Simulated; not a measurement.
## I_O (0) in a 40-atom cell of CaZnSi2O6 (C2/c)

How does the lattice of CaZnSi2O6 (C2/c) respond to I_O at charge 0, and which states lie at the filling edge? The model is a cell of 40 host atoms with 1 O taken out and 1 I put in.

Calculated with an electronic-structure code; plane-wave PAW DFT, PBEsol; relaxation and single points of a defect supercell.

### Step 1. The starting structure

The cell holds 40 atoms: 4 Ca, 4 Zn, 8 Si, 1 I and 23 O. Cell: a = 6.637 Å, b = 6.637 Å, c = 10.520 Å, α = 101.8°, β = 101.8°, γ = 84.5°. It derives from CaZnSi2O6 (space group C2/c). Nearest the centre at fractional (0.332, 0.370, 0.498): I9 at 0.00 Å, Si25 at 1.67 Å, Si8 at 1.69 Å, O16 at 2.58 Å, Ca22 at 2.59 Å, O32 at 2.65 Å, O12 at 2.65 Å, O33 at 2.68 Å.

As a file:

```xyz
40
Lattice="4.9119 -4.4640 0.0100 4.9119 4.4640 0.0100 -2.9301 0.0000 10.1042" Properties=species:S:1:pos:R:3 pbc="T T T"
Ca    3.8131    1.7946    3.7990
Ca    4.5456   -1.7946    1.2730
Zn    3.8131   -3.6213    3.7990
Zn    4.5456    3.6213    1.2730
Si    2.4755    0.8333    1.1689
Si    6.6157    0.8333    1.3771
Si    5.8832   -0.8333    3.9032
Si    1.7430   -0.8333    3.6949
I     1.9911    0.1717    5.0357
O     5.6351    0.1717    2.5623
O     6.3676   -0.1717    0.0363
O     2.7236   -0.1717    2.5097
O     3.0664    2.2387    1.6502
O     6.0248    2.2387    0.8957
O     5.2923   -2.2387    3.4218
O     2.3339   -2.2387    4.1763
O     0.1902   -0.7995    3.2544
O     7.4360   -0.7995    4.3436
O     8.1685    0.7995    1.8176
O     0.9227    0.7995    0.7284
Ca    2.3481    1.7946    8.8511
Ca    3.0806   -1.7946    6.3251
Zn    2.3481   -3.6213    8.8511
Zn    3.0806    3.6213    6.3251
Si    1.0105    0.8333    6.2210
Si    5.1507    0.8333    6.4292
Si    4.4182   -0.8333    8.9552
Si    0.2779   -0.8333    8.7470
O     0.5260    0.1717   10.0878
O     4.1701    0.1717    7.6144
O     4.9026   -0.1717    5.0884
O     1.2585   -0.1717    7.5618
O     1.6014    2.2387    6.7023
O     4.5597    2.2387    5.9478
O     3.8272   -2.2387    8.4739
O     0.8689   -2.2387    9.2284
O    -1.2748   -0.7995    8.3065
O     5.9709   -0.7995    9.3957
O     6.7035    0.7995    6.8697
O    -0.5423    0.7995    5.7805
```

Screening for the image-charge correction: ε∞ = principal values (3.23, 3.29, 3.39), ε0 = principal values (8.80, 9.57, 11.25), computed on the host (DFPT, PBEsol).

The cell's shortest repeat is 6.6 Å.

The total moment is held at 1 μB.

### Step 2. Relaxation, PBEsol

Each atom starts 0.08 Å or so off its site in a random direction. Forces are taken at one point at (¼, ¼, ¼). The electron count is odd, so at least one spin is unpaired; this run locks the moment at 1 μB.

File q0_M1.relax/input.yaml:

```yaml
crystal:
  lattice:
    - [4.91185058, -4.46402304, 0.00995649]
    - [4.91185058, 4.46402304, 0.00995649]
    - [-1.46502732, 0.0, 5.05209785]
  atoms:
    - { symbol: Ca, position: [0.29899504, 0.70100496, 0.75] }
    - { symbol: Ca, position: [0.70100496, 0.29899504, 0.25] }
    - { symbol: Zn, position: [0.90560772, 0.09439228, 0.75] }
    - { symbol: Zn, position: [0.09439228, 0.90560772, 0.25] }
    - { symbol: Si, position: [0.19299258, 0.37965823, 0.23023289] }
    - { symbol: Si, position: [0.62034177, 0.80700742, 0.26976711] }
    - { symbol: Si, position: [0.80700742, 0.62034177, 0.76976711] }
    - { symbol: Si, position: [0.37965823, 0.19299258, 0.73023289] }
    - { symbol: O, position: [0.33188418, 0.37035756, 0.9953746] }
    - { symbol: O, position: [0.62964244, 0.66811582, 0.5046254] }
    - { symbol: O, position: [0.66811582, 0.62964244, 0.0046254] }
    - { symbol: O, position: [0.37035756, 0.33188418, 0.4953746] }
    - { symbol: O, position: [0.1098984, 0.61139228, 0.3252225] }
    - { symbol: O, position: [0.38860772, 0.8901016, 0.1747775] }
    - { symbol: O, position: [0.8901016, 0.38860772, 0.6747775] }
    - { symbol: O, position: [0.61139228, 0.1098984, 0.8252225] }
    - { symbol: O, position: [0.20490594, 0.02581285, 0.64371906] }
    - { symbol: O, position: [0.97418715, 0.79509406, 0.85628094] }
    - { symbol: O, position: [0.79509406, 0.97418715, 0.35628094] }
    - { symbol: O, position: [0.02581285, 0.20490594, 0.14371906] }
  supercell: [1, 1, 2]
  defects: [{ substitution: { at: 8, symbol: I } }]
basis:
  ecutwfc: 420
  xc_grid: 2
hamiltonian:
  xc: pbesol
  pseudopotentials: { kind: paw, paw: { folder: soft_1 }, xc_functional: pbe }
kpoints:
  mp_grid: { grid: [1, 1, 1], shift: [0.25, 0.25, 0.25] }
magnetization:
  spin_polarized: true
  initial_magnetization: 1
  spin_locking: { lock_magnetization: hard }
scf:
  occupations: { method: fixed }
  max_iter: 80
output:
  forces: true
  charged_corrections:
    epsilon: [[3.28, 0.0, 0.07], [0.0, 3.29, 0.0], [0.07, 0.0, 3.34]]
    static_epsilon: [[10.93, 0.0, -0.82], [0.0, 9.57, 0.0], [-0.82, 0.0, 9.12]]
relax:
  f_tol: 0.02
  max_steps: 80
  random_displacement: { amplitude: 0.08, seed: 524 }
checkpoint:
  write: "../q0_M1.relax.run"
  compress: false
  write_wavefunctions: true
  write_every: 100000
```

The run is started by

```sh
> dft run input.yaml --threads 4 --pin off --max-ram 15073MiB --backend cpu --events-out ev --progress --plain --runs-dir out
```

Numbers of over 12 decimals in the logs are rounded to 6 here.

The program printed:

```text
[... repeated set-up lines and file paths are left out, and long positions are rounded to six places ...]
Engine: dft, aarch64-unknown-linux-gnu
Pseudopotentials: kind: paw
Pseudopotential: Ca, paw, valence charge 10, recommended cutoff 420 eV (normal), soft_1/Ca.paw
Pseudopotential: Zn, paw, valence charge 12, recommended cutoff 420 eV (normal), soft_1/Zn.paw
Pseudopotential: Si, paw, valence charge 4, recommended cutoff 420 eV (normal), soft_1/Si.paw
Pseudopotential: I, paw, valence charge 17, recommended cutoff 420 eV (normal), soft_1/I.paw
Pseudopotential: O, paw, valence charge 6, recommended cutoff 420 eV (normal), soft_1/O.paw
Functional definition: PBEsol
  exchange = pbesol_x
  correlation = pbesol_c
Crystal: 40 atoms, lattice volume = 443.362 Å³
Basis set: ecut = 420 eV, 8653 PW (Γ), exchange–correlation on 90×90×144 points (8 copies of the dense FFT grid, shifted against one another)
Bands: 178, of which v1, the nominal top of the filled ones, is band 138 counted from 1 (137 counted from 0)
Symmetry: 1 space group operations
k-points: 1
Non-local potential: Ca, projectors of the file, l = 0: 3, l = 1: 2, l = 2: 2
Non-local potential: Zn, projectors of the file, l = 0: 2, l = 1: 2, l = 2: 3, l = 3: 1
Non-local potential: Si, projectors of the file, l = 0: 2, l = 1: 2, l = 2: 1
Non-local potential: I, projectors of the file, l = 0: 2, l = 1: 2, l = 2: 2, l = 3: 1
Non-local potential: O, projectors of the file, l = 0: 2, l = 1: 2, l = 2: 1
PAW form: soft (Blöchl's): semilocal exchange-correlation on the pseudo side does not see the compensation charge
PAW frozen core: Ca, regenerated for the run's functional, and the local potential with it (the file was generated under x = pbe(κ = 0.804, μ = 0.219515), c = pbe(β = 0.066725))
PAW frozen core: Zn, regenerated for the run's functional, and the local potential with it (the file was generated under x = pbe(κ = 0.804, μ = 0.219515), c = pbe(β = 0.066725))
PAW frozen core: Si, regenerated for the run's functional, and the local potential with it (the file was generated under x = pbe(κ = 0.804, μ = 0.219515), c = pbe(β = 0.066725))
PAW frozen core: I, regenerated for the run's functional, and the local potential with it (the file was generated under x = pbe(κ = 0.804, μ = 0.219515), c = pbe(β = 0.066725))
PAW frozen core: O, regenerated for the run's functional, and the local potential with it (the file was generated under x = pbe(κ = 0.804, μ = 0.219515), c = pbe(β = 0.066725))
PAW one-centre angular grid: Ca, 110 points (default); XC on 64 Gauss nodes
PAW one-centre angular grid: Zn, 590 points (default); XC on 64 Gauss nodes
PAW one-centre angular grid: Si, 110 points (default); XC on 64 Gauss nodes
PAW one-centre angular grid: I, 590 points (default); XC on 64 Gauss nodes
PAW one-centre angular grid: O, 110 points (default); XC on 64 Gauss nodes
Initial density: superposition of atomic densities (chi_scale 0.1, normalization cell, long waves kept (reshape's long-wave potential 0.33 eV rms))
Starting moments: Σ|m| = 1 μB on 40 of 40 sites
Initial wavefunctions: pseudopotential atomic-orbital guess
Functional: x = pbesol(κ = 0.804, μ = 0.123457), c = pbesol(β = 0.046)
SCF iter   1: F=—  HF=-45638.012453 eV  |F-HF|=—  |Δ(HF+E_count)|=         —  Δρ=5.40e-2 (↑5.40e-2 ↓5.27e-2)  dr2=6.13e1  dr2_m=1.38e-1  M=1.000 μB ∫|m|=1.027 μB  β_m=0.30  ethr=3.10e-3  ⟨swp⟩=10.0  Hψ=1429  notcnv=0  defer=76
preconditioner: auto → Resta (q_TF=auto, 2.520 Å⁻¹)  ε∞=4.1  [insulator: Δε(μ)=0.081 eV  Ē_g=16.064 eV  n_scr=128 (ndim 8)  ℏωp=28.3 eV  f_vac=0.000  ε∞_Penn≈4.1]
spin=Collinear: Resta preconditioning applied to the charge; magnetization (m = ρ↑ − ρ↓) channel mixes plain (no charge-response kernel on spin).
SCF iter   2: F=—  HF=-45625.411866 eV  |F-HF|=—  |Δ(HF+E_count)|=    1.26e1  Δρ=3.17e-2 (↑3.17e-2 ↓3.17e-2)  dr2=2.42e1  dr2_m=4.36e-2  M=1.000 μB ∫|m|=1.018 μB  β_m=0.51  ethr=3.10e-3  ⟨swp⟩=7.5  Hψ=726  notcnv=0  defer=76
SCF iter   3: F=—  HF=-45618.148122 eV  |F-HF|=—  |Δ(HF+E_count)|=    7.26e0  Δρ=9.71e-3 (↑9.53e-3 ↓9.71e-3)  dr2=1.73e0  dr2_m=1.44e-2  M=1.000 μB ∫|m|=1.017 μB  β_m=0.56  ethr=3.10e-3  ⟨swp⟩=10.0  Hψ=716  notcnv=0  defer=75
SCF iter   4: F=—  HF=-45617.823761 eV  |F-HF|=—  |Δ(HF+E_count)|=   3.24e-1  Δρ=4.74e-3 (↑4.74e-3 ↓4.29e-3)  dr2=2.62e-1  dr2_m=6.89e-3  M=1.000 μB ∫|m|=1.023 μB  β_m=0.67  ethr=6.28e-4  ⟨swp⟩=4.5  Hψ=546  notcnv=0  defer=77
SCF iter   5: F=—  HF=-45617.835394 eV  |F-HF|=—  |Δ(HF+E_count)|=   1.16e-2  Δρ=1.66e-3 (↑1.66e-3 ↓1.42e-3)  dr2=4.10e-2  dr2_m=6.65e-4  M=1.000 μB ∫|m|=1.029 μB  β_m=0.69  ethr=9.52e-5  ⟨swp⟩=6.0  Hψ=552  notcnv=0  defer=77
SCF iter   6: F=—  HF=-45617.832623 eV  |F-HF|=—  |Δ(HF+E_count)|=   2.77e-3  Δρ=6.31e-4 (↑6.31e-4 ↓5.99e-4)  dr2=6.25e-3  dr2_m=3.10e-5  M=1.000 μB ∫|m|=1.031 μB  β_m=0.72  ethr=1.49e-5  ⟨swp⟩=5.5  Hψ=536  notcnv=0  defer=77
SCF iter   7: F=—  HF=-45617.833059 eV  |F-HF|=—  |Δ(HF+E_count)|=   4.36e-4  Δρ=2.92e-4 (↑2.92e-4 ↓2.69e-4)  dr2=1.07e-3  dr2_m=8.15e-6  M=1.000 μB ∫|m|=1.032 μB  β_m=0.76  ethr=2.27e-6  ⟨swp⟩=3.5  Hψ=675  notcnv=0  defer=77
SCF iter   8: F=—  HF=-45617.833341 eV  |F-HF|=—  |Δ(HF+E_count)|=   2.82e-4  Δρ=1.25e-4 (↑1.25e-4 ↓1.23e-4)  dr2=2.34e-4  dr2_m=1.82e-6  M=1.000 μB ∫|m|=1.032 μB  β_m=0.82  ethr=3.90e-7  ⟨swp⟩=2.5  Hψ=496  notcnv=0  defer=77
SCF iter   9: F=—  HF=-45617.833393 eV  |F-HF|=—  |Δ(HF+E_count)|=   5.23e-5  Δρ=5.38e-5 (↑5.38e-5 ↓5.17e-5)  dr2=3.59e-5  dr2_m=3.19e-7  M=1.000 μB ∫|m|=1.032 μB  β_m=0.73  ethr=8.52e-8  ⟨swp⟩=3.0  Hψ=515  notcnv=0  defer=77
SCF iter  10: F=—  HF=-45617.833387 eV  |F-HF|=—  |Δ(HF+E_count)|=   5.91e-6  Δρ=2.01e-5 (↑2.01e-5 ↓1.96e-5)  dr2=4.12e-6  dr2_m=3.17e-8  M=1.000 μB ∫|m|=1.032 μB  β_m=0.68  ethr=3.64e-9  ⟨swp⟩=7.5  Hψ=1149  notcnv=0
SCF iter  11: F=-45617.833388 eV  HF=-45617.833388 eV  |F-HF|=3.26e-7  |Δ(HF+E_count)|=   2.24e-7  Δρ=8.31e-6 (↑8.31e-6 ↓7.70e-6)  dr2=6.97e-7  dr2_m=1.43e-8  M=1.000 μB ∫|m|=1.032 μB  ethr=1.50e-9  ⟨swp⟩=4.5  Hψ=836  notcnv=0
SCF 1 converged in 11 iterations: F = -45617.833388 eV  dr2 = 6.97e-7
  greatest PAW one-centre occupation: 1.001 electrons in one spin orbital (limit 2), on the I atom at site 8 (counted from 0), in its partial waves of l = 2
relax step   1: F+E_penalty+E_count = -45617.83338792 eV  Δ(F+E_penalty+E_count) = +0.000e0 eV  max|allowed force component| = 3.527e1 eV/Å  Δτ_max = 0.0000 Å  (11 SCF iters, dr2 threshold 1.00e-5 eV, accepted)
[... the SCF cycles and remarks between the steps are left out from here to the last step ...]
[...]
SCF iter   5: F=—  HF=-45641.123739 eV  |F-HF|=—  |Δ(HF+E_count)|=   4.95e-8  Δρ=3.96e-6 (↑3.86e-6 ↓3.96e-6)  dr2=2.66e-7  dr2_m=1.06e-9  M=1.000 μB ∫|m|=1.049 μB  β_m=0.72  ethr=5.70e-10  ⟨swp⟩=2.0  Hψ=544  notcnv=0  defer=77
SCF iter   6: F=-45641.123739 eV  HF=-45641.123739 eV  |F-HF|=3.04e-8  |Δ(HF+E_count)|=   1.70e-9  Δρ=1.92e-6 (↑1.92e-6 ↓1.91e-6)  dr2=4.83e-8  dr2_m=1.62e-10  M=1.000 μB ∫|m|=1.049 μB  ethr=3.64e-11  ⟨swp⟩=4.0  Hψ=1081  notcnv=0
SCF 16 converged in 6 iterations: F = -45641.123739 eV  dr2 = 4.83e-8
relax step  16: F+E_penalty+E_count = -45641.12373860 eV  Δ(F+E_penalty+E_count) = -3.975e-4 eV  max|allowed force component| = 1.780e-2 eV/Å  Δτ_max = 0.0058 Å  (6 SCF iters, accepted)
NSCF: frozen V_eff on 1 k-points
the band table was solved once a step of the walk had ended and its energy, with any forces and stress, was formed, with the checks that follow a solve (1796 applications of the Hamiltonian). They found nothing against the state; [...]
SCF converged after 6 iterations
Stability checked in part: among states of this total moment the steps that led to this state did not find it unstable. No probe was made; neither looks for a lower state of another moment (fixed_total_moment; see scf.lower_state_search)
Magnetization: 1.0000 μB (138.0000 up, 137.0000 down)
Absolute magnetization: 1.0520 μB (∫|ρ↑−ρ↓|, with the PAW one-centre terms)
Spin contamination: 0.0017 ħ² per cell (⟨S²⟩ above its minimum at these occupations)
Per-site moments (μB) at R_I (Å): [(0.00316854, 0.891028), (0.0010112, 0.942446), (0.00252128, 0.826720), [... 37 left out ...]
Free energy (F): -45641.123739 eV
Harris-Foulkes:  -45641.123739 eV  (|F-HF|=3.04e-8)
Internal energy: -45641.123739 eV  (E = F + TS)
E sigma→0 (E₀):  -45641.123739 eV
Fermi energy:    10.198322 (↑ 10.198322, ↓ 8.030529) eV
--- Per-component energies (eV) ---
  E_band       = -590.273895
  E_kinetic    = 6072.057465
  E_local      = -20594.281177  (includes V_loc(G=0)·N_el)
  E_nonlocal   = 5190.875499
  E_hartree    = 7773.175025
  E_xc         = -3025.824384
  E_vxc        = -3454.860491  (∫ρ·V_xc dr)
  E_paw        = -23141.994613  (= ΣΔE_a)
  E_vpaw       = -3350.426941  (= ΣTr[D̂ρ^β])
  E_aug_tail   = 0.014771  (compensation charges beyond the density's cutoff)
  E_ewald      = -17920.287170
  E_core_change = 5.140845  (= ΣΔE_core)
  E_smearing   = -0.000000  (= −TS)
  E_closure    = 0.000000  (closes the sum)
  Σ components = -45641.123739   (vs F -45641.123739, Δ=0.00e0)
--- Forces (eV/Å), atoms counted from 1 ---
  atom   1  Ca    -0.00334865    -0.01779980     0.01136531
  atom   2  Ca     0.00138734    -0.01005889    -0.01090423
  atom   3  Zn    -0.00220041    -0.00233978    -0.00049038
  atom   4  Zn     0.00100230    -0.00322336    -0.00727859
  atom   5  Si     0.00032042    -0.00902440    -0.00704523
  atom   6  Si     0.00228941    -0.00416583    -0.01592105
  atom   7  Si     0.01061343    -0.00327394     0.00412464
  atom   8  Si     0.01322957     0.00950480     0.00323035
  atom   9  I      0.00306817     0.00903179    -0.00344192
  atom  10  O      0.00104607     0.00208428    -0.00633331
  atom  11  O     -0.00297619    -0.00266956     0.01326816
  atom  12  O      0.00025720    -0.00993571    -0.00687843
  atom  13  O     -0.00512798     0.00612267     0.00747762
  atom  14  O      0.00088178    -0.00374640     0.01224502
  atom  15  O     -0.01335317     0.00552912     0.00183567
  atom  16  O     -0.00617329    -0.00363421    -0.00584498
  atom  17  O     -0.00480646     0.01382292    -0.00351377
  atom  18  O     -0.00200178     0.01026968    -0.00252917
  atom  19  O     -0.00228511     0.00735167     0.00444854
  atom  20  O     -0.00410090     0.00441088    -0.00043528
  atom  21  Ca     0.00376836     0.00547143    -0.00502797
  atom  22  Ca    -0.00417914    -0.00607482    -0.00000693
  atom  23  Zn     0.00120800    -0.00003365     0.00014649
  atom  24  Zn    -0.00103767     0.00394319     0.00517534
  atom  25  Si    -0.00748130    -0.00490075     0.00470867
  atom  26  Si    -0.00947028     0.00854344    -0.01270600
  atom  27  Si     0.00582183     0.00459584    -0.00442777
  atom  28  Si    -0.00930437    -0.01181876     0.00505131
  atom  29  O      0.00297679     0.01384402    -0.00032825
  atom  30  O      0.00107265     0.00354340     0.00630932
  atom  31  O      0.01242021    -0.01247098     0.00636525
  atom  32  O     -0.00215361     0.00277912    -0.00312370
  atom  33  O      0.00114645    -0.00100278    -0.00239918
  atom  34  O      0.00215633    -0.00063292     0.00321576
  atom  35  O      0.00488061    -0.00190699     0.00144386
  atom  36  O      0.00001070    -0.00029059     0.00164990
  atom  37  O      0.00351477    -0.00160840    -0.00245331
  atom  38  O      0.00002763     0.00018962     0.00727331
  atom  39  O      0.00173742    -0.00095732     0.00404874
  atom  40  O      0.00522383     0.00066502    -0.00216084
  max |Σ_I F_I| component: 1.33e-4 eV/Å
--- Band table (eV) ---
  k-point 0 ↑: bands = ["-35.8852", "-35.8435", "-35.8227", "-35.7175", [... 170 left out ...] "16.9420", "17.0763", "17.1612", "17.2491"]
  k-point 0 ↓: bands = ["-35.8847", "-35.8427", "-35.8221", "-35.7166", [... 170 left out ...] "16.9733", "17.1058", "17.2168", "17.3094"]
--- Relaxed structure (16 steps of the walk, 14 accepted, 0 SCFs on fresh bases) ---
  F+E_penalty+E_count = -45641.12373860 eV   max|allowed force component| = 1.780e-2 eV/Å
  atoms:
    - { symbol: Ca, position: [0.328021, 0.761916, 0.374660] }
    - { symbol: Ca, position: [0.720029, 0.322476, 0.121599] }
    - { symbol: Zn, position: [0.906647, 0.100449, 0.377687] }
    - { symbol: Zn, position: [0.081999, 0.891232, 0.120672] }
    - { symbol: Si, position: [0.208976, 0.380721, 0.115075] }
    - { symbol: Si, position: [0.618910, 0.821545, 0.137417] }
    - { symbol: Si, position: [0.813683, 0.628052, 0.385525] }
    - { symbol: Si, position: [0.443712, 0.099858, 0.288272] }
    - { symbol: I, position: [0.305495, 0.419917, 0.482125] }
    - { symbol: O, position: [0.643648, 0.668053, 0.249134] }
    - { symbol: O, position: [0.674716, 0.633410, 0.006222] }
    - { symbol: O, position: [0.418781, 0.304918, 0.217448] }
    - { symbol: O, position: [0.132274, 0.607140, 0.178276] }
    - { symbol: O, position: [0.381860, 0.880879, 0.072242] }
    - { symbol: O, position: [0.873603, 0.388171, 0.341951] }
    - { symbol: O, position: [0.619551, 0.095442, 0.420265] }
    - { symbol: O, position: [0.213429, 0.038480, 0.298994] }
    - { symbol: O, position: [0.987035, 0.800114, 0.429351] }
    - { symbol: O, position: [0.803104, 0.981499, 0.174067] }
    - { symbol: O, position: [0.036636, 0.211626, 0.072394] }
    - { symbol: Ca, position: [0.308196, 0.695478, 0.875191] }
    - { symbol: Ca, position: [0.667912, 0.261251, 0.641538] }
    - { symbol: Zn, position: [0.913888, 0.087760, 0.883071] }
    - { symbol: Zn, position: [0.088587, 0.896233, 0.629839] }
    - { symbol: Si, position: [0.128847, 0.385118, 0.649787] }
    - { symbol: Si, position: [0.620475, 0.801349, 0.641491] }
    - { symbol: Si, position: [0.808263, 0.615723, 0.885463] }
    - { symbol: Si, position: [0.374487, 0.191765, 0.871039] }
    - { symbol: O, position: [0.321767, 0.387293, 0.989471] }
    - { symbol: O, position: [0.623316, 0.658823, 0.755454] }
    - { symbol: O, position: [0.668236, 0.657719, 0.499640] }
    - { symbol: O, position: [0.344304, 0.333479, 0.753512] }
    - { symbol: O, position: [0.050785, 0.618711, 0.690731] }
    - { symbol: O, position: [0.393055, 0.907009, 0.602721] }
    - { symbol: O, position: [0.889044, 0.382024, 0.838613] }
    - { symbol: O, position: [0.609866, 0.119250, 0.913583] }
    - { symbol: O, position: [0.205338, 0.019779, 0.826813] }
    - { symbol: O, position: [0.975734, 0.789624, 0.932011] }
    - { symbol: O, position: [0.799442, 0.962432, 0.692647] }
    - { symbol: O, position: [-0.010064, 0.194578, 0.584378] }
```

Elapsed: 94 s, on 4 threads of Arm Neoverse V2, shared host; peak memory 1.2 GiB; 6 min of CPU time.

(Part 1 of 2 ends here.)

[Logs are printed without paths, hosts, clocks, repeated set-up lines and the standing remarks that a program may print on its own settings, such as how far it seeks lower states.]

[Hosts, paths, dates, database ids (printed as entryN), source tags and the programs' standing remarks are cut or masked in the printed files.]

[A defect's name tells the site on which it was built; relaxed atoms can leave that site.]

[For some hosts the program warned that the k-mesh of the response run may be too coarse for force constants and the static dielectric constant; such warnings are not shown here.]
